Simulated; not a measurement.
## CrTe2: parallel and opposed starts

Aim: find out whether CrTe2 carries moments, and which collinear order costs least.

Main program and level: unnamed code; PBEsol with U = 3.5 eV on Cr d; plane-wave spin-polarised DFT, collinear, default PAW files, self-consistent single point.

Most raw output is cut from this account.

**1. Starting point**

It takes space group P-3m1 (No. 164, trigonal). Conventional cell: a = 3.863 Å, b = 3.863 Å, c = 6.200 Å, α = 90.00°, β = 90.00°, γ = 120.00°. Nearest to Cr lie 6 Te at 2.71 Å. Nearest to Te lie 3 Cr at 2.71 Å. Farther neighbours and most contacts between anions are not listed.

Coordinates:

```cif
data_structure
_symmetry_space_group_name_H-M 'P-3m1'
_symmetry_Int_Tables_number 164
_cell_length_a 3.8633
_cell_length_b 3.8633
_cell_length_c 6.1996
_cell_angle_alpha 90.000
_cell_angle_beta 90.000
_cell_angle_gamma 120.000
_cell_volume 80.13
loop_
_atom_site_label
_atom_site_type_symbol
_atom_site_symmetry_multiplicity
_atom_site_Wyckoff_symbol
_atom_site_fract_x
_atom_site_fract_y
_atom_site_fract_z
_atom_site_occupancy
Cr1 Cr 1 b 0.00000 0.00000 0.50000 1
Te1 Te 2 d 0.33333 0.66667 0.25212 1
```

**2. Start 1: ferro +**

The density is converged from the given moments; the state reached depends on that start.

All moments start parallel, the simplest order.

input.yaml reads:

```yaml
crystal:
  lattice:
    - [3.8632595901, 0.0, 0.0]
    - [-1.9316297951, 3.3456809465, 0.0]
    - [0.0, 0.0, 6.1995532122]
  atoms:
    - { symbol: Cr, position: [0.0, 0.0, 0.5], spin: 3.0 }
    - { symbol: Te, position: [0.33333333, 0.66666667, 0.25212453] }
    - { symbol: Te, position: [0.66666667, 0.33333333, 0.74787547] }
magnetization:
  spin_polarized: true
kpoints:
  mp_grid: { grid: [10, 10, 6] }
hamiltonian:
  xc: pbesol
  hubbard: { sites: [{ species: Cr, l: d, u_eff: 3.5 }] }
scf:
  occupations: { method: fermi_dirac, width: 0.1 }
checkpoint:
  write: ground.run
  compress: false
  write_wavefunctions: false
  write_every: 100000
output:
  write_density: true
  write_potential: true
  elf: true
  volumetric_format: npy
```

Command:

```
dft run input.yaml --threads 4 --pin off --max-ram 8192MiB --backend cpu --events-out ev --progress --plain --runs-dir out
```

Wall time 2.7 min (4 threads of Intel Xeon at 2.70GHz, shared host); peak memory 2.1 GiB.

Site moment by atom:

| atom | site moment (μB) |
| --- | --- |
| Cr1 | 3.34 |
| Te2 | -0.24 |
| Te3 | -0.24 |

The run ends ferromagnetic, with moments up to 3.34 μB.

Spin density in the ac plane at fractional y = 0.000, with atoms of Cr within 0.2 Å of it.

Ten even steps from '0' (0.0 e/Å³) to '9' (4.7 e/Å³), each cell a mean:
```
00000000000000
00000000000000
00000000000000
00000000000000
00000000000000
00000000000000
00000000000000
00000000000000
21000000000001
63100000000024
96200000000137
74100000000025
32000000000012
10000000000000
00000000000000
00000000000000
00000000000000
00000000000000
00000000000000
00000000000000
00000000000000
00000000000000
```
Columns run along a (3.9 Å), rows up along c (6.2 Å). Atoms in or near the plane, at fractional coordinates: Cr at (0.00, 0.50).

Valence density in the ac plane at fractional y = 0.000, with atoms of Cr within 0.2 Å of it. It is the smooth field of the valence electrons, not physical close to the nuclei.

Ten steps, logarithmic in the rise over the least value, from '_' (0 e/Å³) to '@' (21 e/Å³), each cell a mean:
```
____________________________
____________________________
__________..........________
________..............______
______......::::::....______
____........::::::......____
............::::::..........
--::::..................::--
**++--::..............::==++
%%##++::..............--**%%
@@@@**--......__......==##@@
@@%%**--..............--##%%
##**==::..............::==**
==--::..................::--
..............::............
____........::::::........__
______......::::::......____
________..............______
__________..........________
____________....____________
____________________________
____________________________
```
Columns run along a (3.9 Å), rows up along c (6.2 Å). Atoms in or near the plane, at fractional coordinates: Cr at (0.00, 0.50).

ELF in the ac plane at fractional y = 0.000, with atoms of Cr within 0.2 Å of it. It is the smooth field of the valence electrons, not physical close to the nuclei.

Ten even steps from '_' (0.01) to '@' (0.94), each cell a mean:
```
________....::::::....______
______..::--======--::..____
____..::==********++==::..__
__..::==++**********++--....
....::==************++==::..
....--++****++++******==::..
....::==******++****++--::..
::::..::++**********==::..::
**++::..--==++++++==::..--++
@@%%++::..--------::..::**%%
@@@@**::..::::::::....--##@@
@@%%++::..::::::::::..--##@@
##**--..::========--::..==**
==::..::==++++++**++--::..--
....::==******++****++--....
....--++****++++******==::..
....--++******++******==::..
__..::==++**********++--....
____..--++**********==::..__
______..--==++++++==::..____
________..::::::::....______
__________..........________
```
Columns run along a (3.9 Å), rows up along c (6.2 Å). Atoms in or near the plane, at fractional coordinates: Cr at (0.00, 0.50).

**3. Start 2: antiferro q=(0,1/2,1/2) +−**

Wavevectors q are in fractions of the reciprocal vectors of the first cell as typed.

Opposed moments come next.

The shells start from the occupation matrices of the lowest run so far, in the hope that the orders share one orbital state.

This order needs a doubled cell of 6 atoms.

input.yaml reads:

```yaml
crystal:
  lattice:
    - [3.8632595901, 0.0, 0.0]
    - [-3.8632595902, 6.691361893, 0.0]
    - [-1.9316297951, 3.3456809465, 6.1995532122]
  atoms:
    - { symbol: Cr, position: [0.0, 0.75, 0.5], spin: 3.0 }
    - { symbol: Cr, position: [0.0, 0.25, 0.5], spin: -3.0 }
    - { symbol: Te, position: [0.33333333, 0.20727107, 0.25212453] }
    - { symbol: Te, position: [0.33333333, 0.70727107, 0.25212453] }
    - { symbol: Te, position: [0.66666667, 0.79272893, 0.74787547] }
    - { symbol: Te, position: [0.66666667, 0.29272893, 0.74787547] }
magnetization:
  spin_polarized: true
kpoints:
  mp_grid: { grid: [10, 5, 10] }
hamiltonian:
  xc: pbesol
  hubbard:
    occupation_matrices:
      a0_more:
        matrix:
          - [0.9765, 0.0, 0.0, 0.0, 0.0]
          - [0.0, 0.7771, 0.0, 0.0, 0.132]
          - [0.0, 0.0, 0.7771, 0.132, 0.0]
          - [0.0, 0.0, 0.132, 0.8906, 0.0]
          - [0.0, 0.132, 0.0, 0.0, 0.8906]
      a0_less:
        matrix:
          - [0.0527, 0.0, 0.0, 0.0, 0.0]
          - [0.0, 0.1771, 0.0, 0.0, -0.0874]
          - [0.0, 0.0, 0.1771, -0.0874, 0.0]
          - [0.0, 0.0, -0.0874, 0.1158, 0.0]
          - [0.0, -0.0874, 0.0, 0.0, 0.1158]
    sites:
      - { site: 0, l: d, u_eff: 3.5, starting_ns: [{ spin: up, occupation_matrix: a0_more }, { spin: down, occupation_matrix: a0_less }] }
      - { site: 1, l: d, u_eff: 3.5, starting_ns: [{ spin: up, occupation_matrix: a0_less }, { spin: down, occupation_matrix: a0_more }] }
scf:
  occupations: { method: fermi_dirac, width: 0.1 }
  lower_state_search: "off"
checkpoint:
  write: ground.run
  compress: false
  write_wavefunctions: false
  write_every: 100000
```

Elapsed: 40 s, on 4 threads; peak memory 2.1 GiB; 2.4 min of CPU time.

Site moment by atom:

| atom | site moment (μB) |
| --- | --- |
| Cr1 | 3.30 |
| Cr2 | -3.30 |
| Te3 | 0.06 |
| Te4 | -0.06 |
| Te5 | -0.06 |
| Te6 | 0.06 |

The run ends antiferromagnetic, with moments up to 3.30 μB, 29.9 meV an atom above the first run in free energy.

**4. Start 3: antiferro q=(0,1/2,0) +−**

A self-consistent run from these starting moments shows which magnetic state they lead to.

To compare like with like, the orbital state of the lowest run so far is carried over.

The cell is doubled to 6 atoms to hold this order.

This run holds the same structure in another cell (c 7.305 → 6.200 Å, α 58.1 → 90.0°, β 105.3 → 90.0°).

input.yaml, the sections that differ from step 3:

```yaml
crystal:
  lattice:
    - [3.8632595901, 0.0, 0.0]
    - [-3.8632595902, 6.691361893, 0.0]
    - [0.0, 0.0, 6.1995532122]
  atoms:
    - { symbol: Cr, position: [0.0, 0.0, 0.5], spin: 3.0 }
    - { symbol: Cr, position: [0.0, 0.5, 0.5], spin: -3.0 }
    - { symbol: Te, position: [0.33333333, 0.333333335, 0.25212453] }
    - { symbol: Te, position: [0.33333333, 0.833333335, 0.25212453] }
    - { symbol: Te, position: [0.66666667, 0.166666665, 0.74787547] }
    - { symbol: Te, position: [0.66666667, 0.666666665, 0.74787547] }
kpoints:
  mp_grid: { grid: [10, 5, 6] }
# magnetization, hamiltonian, scf, checkpoint: as in step 3
```

Elapsed: 24 s, on 4 threads; peak memory 1.6 GiB.

Site moment by atom:

| atom | site moment (μB) |
| --- | --- |
| Cr1 | 3.32 |
| Cr2 | -3.32 |
| Te3 | 0.07 |
| Te4 | -0.07 |
| Te5 | -0.07 |
| Te6 | 0.07 |

The run ends antiferromagnetic, with moments up to 3.32 μB, 26.4 meV an atom above the first run in free energy.

**5. Start 4: antiferro q=(0,0,1/2) +−**

The shells start from the occupation matrices of the lowest run so far, in the hope that the orders share one orbital state.

This order needs a doubled cell of 6 atoms.

This run holds the same structure in another cell (b 7.727 → 3.863 Å, c 6.200 → 12.399 Å).

input.yaml, the sections that differ from step 4:

```yaml
crystal:
  lattice:
    - [3.8632595901, 0.0, 0.0]
    - [-1.9316297951, 3.3456809465, 0.0]
    - [0.0, 0.0, 12.3991064244]
  atoms:
    - { symbol: Cr, position: [0.0, 0.0, 0.25], spin: 3.0 }
    - { symbol: Cr, position: [0.0, 0.0, 0.75], spin: -3.0 }
    - { symbol: Te, position: [0.33333333, 0.66666667, 0.126062265] }
    - { symbol: Te, position: [0.33333333, 0.66666667, 0.626062265] }
    - { symbol: Te, position: [0.66666667, 0.33333333, 0.373937735] }
    - { symbol: Te, position: [0.66666667, 0.33333333, 0.873937735] }
kpoints:
  mp_grid: { grid: [10, 10, 3] }
# magnetization, hamiltonian, scf, checkpoint: as in step 4
```

Elapsed: 11 s, on 4 threads; peak memory 0.94 GiB; 39 s of CPU time.

The run ends antiferromagnetic, with moments up to 3.40 μB, 10.2 meV an atom below the first run in free energy.

**6. Run 5 (ferro +)**

An open shell under U can end in several orbital states, so this order is run again from the occupation matrices of the lowest run so far.

input.yaml reads:

```yaml
crystal:
  lattice:
    - [3.8632595901, 0.0, 0.0]
    - [-1.9316297951, 3.3456809465, 0.0]
    - [0.0, 0.0, 6.1995532122]
  atoms:
    - { symbol: Cr, position: [0.0, 0.0, 0.5], spin: 3.0 }
    - { symbol: Te, position: [0.33333333, 0.66666667, 0.25212453] }
    - { symbol: Te, position: [0.66666667, 0.33333333, 0.74787547] }
magnetization:
  spin_polarized: true
kpoints:
  mp_grid: { grid: [10, 10, 6] }
hamiltonian:
  xc: pbesol
  hubbard:
    occupation_matrices:
      a0_more:
        matrix:
          - [0.9771, 0.0, 0.0, 0.0, 0.0]
          - [0.0, 0.7879, 0.0, 0.0, 0.1262]
          - [0.0, 0.0, 0.7879, 0.1262, 0.0]
          - [0.0, 0.0, 0.1262, 0.893, 0.0]
          - [0.0, 0.1262, 0.0, 0.0, 0.893]
      a0_less:
        matrix:
          - [0.0492, 0.0, 0.0, 0.0, 0.0]
          - [0.0, 0.1688, 0.0, 0.0, -0.0812]
          - [0.0, 0.0, 0.1688, -0.0812, 0.0]
          - [0.0, 0.0, -0.0812, 0.1095, 0.0]
          - [0.0, -0.0812, 0.0, 0.0, 0.1095]
    sites:
      - { site: 0, l: d, u_eff: 3.5, starting_ns: [{ spin: up, occupation_matrix: a0_more }, { spin: down, occupation_matrix: a0_less }] }
scf:
  occupations: { method: fermi_dirac, width: 0.1 }
  lower_state_search: "off"
checkpoint:
  write: ground.run
  compress: false
  write_wavefunctions: false
  write_every: 100000
```

Wall time 9.3 s (4 threads); peak memory 0.63 GiB; 30 s of CPU time.

The run ends ferromagnetic, with moments up to 3.34 μB.

It ends on the same state as the earlier run of this order.

**7. Order 6, typed as antiferro q=(0,1/2,0) +−**

An open shell under U can end in several orbital states, so this order is run again from the occupation matrices of the lowest run so far.

Edit input.yaml of step 6 so:

```diff
@@ -3,3 +3,3 @@
     - [3.8632595901, 0.0, 0.0]
-    - [-1.9316297951, 3.3456809465, 0.0]
+    - [-3.8632595902, 6.691361893, 0.0]
     - [0.0, 0.0, 6.1995532122]
@@ -7,4 +7,7 @@
     - { symbol: Cr, position: [0.0, 0.0, 0.5], spin: 3.0 }
-    - { symbol: Te, position: [0.33333333, 0.66666667, 0.25212453] }
-    - { symbol: Te, position: [0.66666667, 0.33333333, 0.74787547] }
+    - { symbol: Cr, position: [0.0, 0.5, 0.5], spin: -3.0 }
+    - { symbol: Te, position: [0.33333333, 0.333333335, 0.25212453] }
+    - { symbol: Te, position: [0.33333333, 0.833333335, 0.25212453] }
+    - { symbol: Te, position: [0.66666667, 0.166666665, 0.74787547] }
+    - { symbol: Te, position: [0.66666667, 0.666666665, 0.74787547] }
 magnetization:
@@ -12,3 +15,3 @@
 kpoints:
-  mp_grid: { grid: [10, 10, 6] }
+  mp_grid: { grid: [10, 5, 6] }
 hamiltonian:
@@ -33,2 +36,3 @@
       - { site: 0, l: d, u_eff: 3.5, starting_ns: [{ spin: up, occupation_matrix: a0_more }, { spin: down, occupation_matrix: a0_less }] }
+      - { site: 1, l: d, u_eff: 3.5, starting_ns: [{ spin: up, occupation_matrix: a0_less }, { spin: down, occupation_matrix: a0_more }] }
 scf:
```

Elapsed: 26 s, on 4 threads; peak memory 1.6 GiB; 95 s of CPU time.

The run ends antiferromagnetic, with moments up to 3.32 μB, 26.4 meV an atom above the first run in free energy.

It ends on the same state as the earlier run of this order.

**8. Order 7, typed as antiferro q=(0,1/2,1/2) +−**

The same order again, its shells started from the orbital state of the lowest run.

input.yaml, the sections that differ from step 7:

```yaml
crystal:
  lattice:
    - [3.8632595901, 0.0, 0.0]
    - [-3.8632595902, 6.691361893, 0.0]
    - [-1.9316297951, 3.3456809465, 6.1995532122]
  atoms:
    - { symbol: Cr, position: [0.0, 0.75, 0.5], spin: 3.0 }
    - { symbol: Cr, position: [0.0, 0.25, 0.5], spin: -3.0 }
    - { symbol: Te, position: [0.33333333, 0.20727107, 0.25212453] }
    - { symbol: Te, position: [0.33333333, 0.70727107, 0.25212453] }
    - { symbol: Te, position: [0.66666667, 0.79272893, 0.74787547] }
    - { symbol: Te, position: [0.66666667, 0.29272893, 0.74787547] }
kpoints:
  mp_grid: { grid: [10, 5, 10] }
# magnetization, hamiltonian, scf, checkpoint: as in step 7
```

The job ended after 34 s (4 threads; peak memory 2.1 GiB).

The run ends antiferromagnetic, with moments up to 3.30 μB, 29.9 meV an atom above the first run in free energy.

It ends on the same state as the earlier run of this order.

**9. Ranking**

Lowest of the starts tried; no proof of the ground state. Ranking, by row:

| typed order | final state | order kept | energy over the lowest (meV an atom) | energy (meV a magnetic atom) | largest moment (μB) | net moment (μB a cell) | atoms |
| --- | --- | --- | --- | --- | --- | --- | --- |
| antiferro q=(0,0,1/2) +- | antiferromagnetic | yes | 0 | 0 | 3.398 | 0 | 6 |
| ferro + | ferromagnetic | yes | 10.23 | 30.7 | 3.341 | 2.835 | 3 |
| antiferro q=(0,1/2,0) +- | antiferromagnetic | yes | 36.65 | 109.9 | 3.32 | 0 | 6 |
| antiferro q=(0,1/2,1/2) +- | antiferromagnetic | yes | 40.13 | 120.4 | 3.303 | 0 | 6 |

**10. Do the couplings give these energies?**

Couplings from a run on the lowest state (constrained moments), for some of the shells:

| pair | distance (Å) | mean J (meV) | range within the shell (meV) |
| --- | --- | --- | --- |
| Cr–Cr | 3.86 | 11.5 | 0 |
| Cr–Cr | 6.20 | 1.20 | 0 |
| Cr–Cr | 6.69 | 1.37 | 0 |
| Cr–Cr | 7.30 | -0.0117 | 0 |
| Cr–Cr | 7.73 | -0.812 | 0 |
| Cr–Cr | 9.12 | -1.09 | 2.0 |
| Cr–Cr | 9.91 | -0.144 | 0 |
| Cr–Cr | 10.22 | -0.364 | 0 |

With E = −Σ J e·e over ordered pairs, summed pair by pair out to 11.59 Å, the orders cost (meV a magnetic atom):

| typed order | self-consistent | from the couplings |
| --- | --- | --- |
| antiferro q=(0,0,1/2) +- | 0.0 | 0.0 |
| ferro + | 30.7 | 25.1 |
| antiferro q=(0,1/2,0) +- | 109.9 | 103.8 |
| antiferro q=(0,1/2,1/2) +- | 120.4 | 113.9 |

**11. Results**

| Item | Value |
| --- | --- |
| lowest state found | antiferromagnetic (typed antiferro q=(0,0,1/2) +−) |
| largest site moment in that state | 3.40 μB |
| net moment a cell in that state | 0 μB |
| next state | ferromagnetic, 30.7 meV a magnetic atom higher |

Of the runs that finished, the antiferromagnetic state from the start «antiferro q=(0,0,1/2) +−» lies lowest, with moments up to 3.40 μB, 31 meV a magnetic atom below the next, a ferromagnetic state. The moments on Cr change by no more than 3 % between the orders, so they keep their size. The couplings rank the orders as the self-consistent runs do; the largest miss is 6.47 meV, on an order at 120 meV.

What this leaves open: The k meshes of the cells are not all equivalent, which blurs small differences. Only free energies at a smearing of 0.1 eV are compared; with states at the Fermi level the differences shift at zero width. Only the starts of this study were tried, which is no proof of the ground state: further patterns and wavevectors are not in the ranking. The cell is a computed entry of a database, at its computed volume; whether it is the phase that this substance takes at low temperature was not checked, so the results belong to this structure alone. The program's own search for lower states was off in the run that this rests on. This state has no gap, for one spin at least. Whether the real crystal is a metal was not checked: correlation or a distortion that this level or cell lacks can open a gap in such compounds, and a U can create order in a metal.

[Logs and program files are shortened in this print: banners, set-up blocks, solver, clock and traceback lines can be left out without a mark of their own.]

[Logs are printed without paths, hosts, clocks, repeated set-up lines and the standing remarks that a program may print on its own settings, such as how far it seeks lower states.]

[Hosts, paths, dates, database ids (printed as entryN), source tags and the programs' standing remarks are cut or masked in the printed files.]

[Where a cell is said to come from a database of computed structures, the database is the Materials Project.]
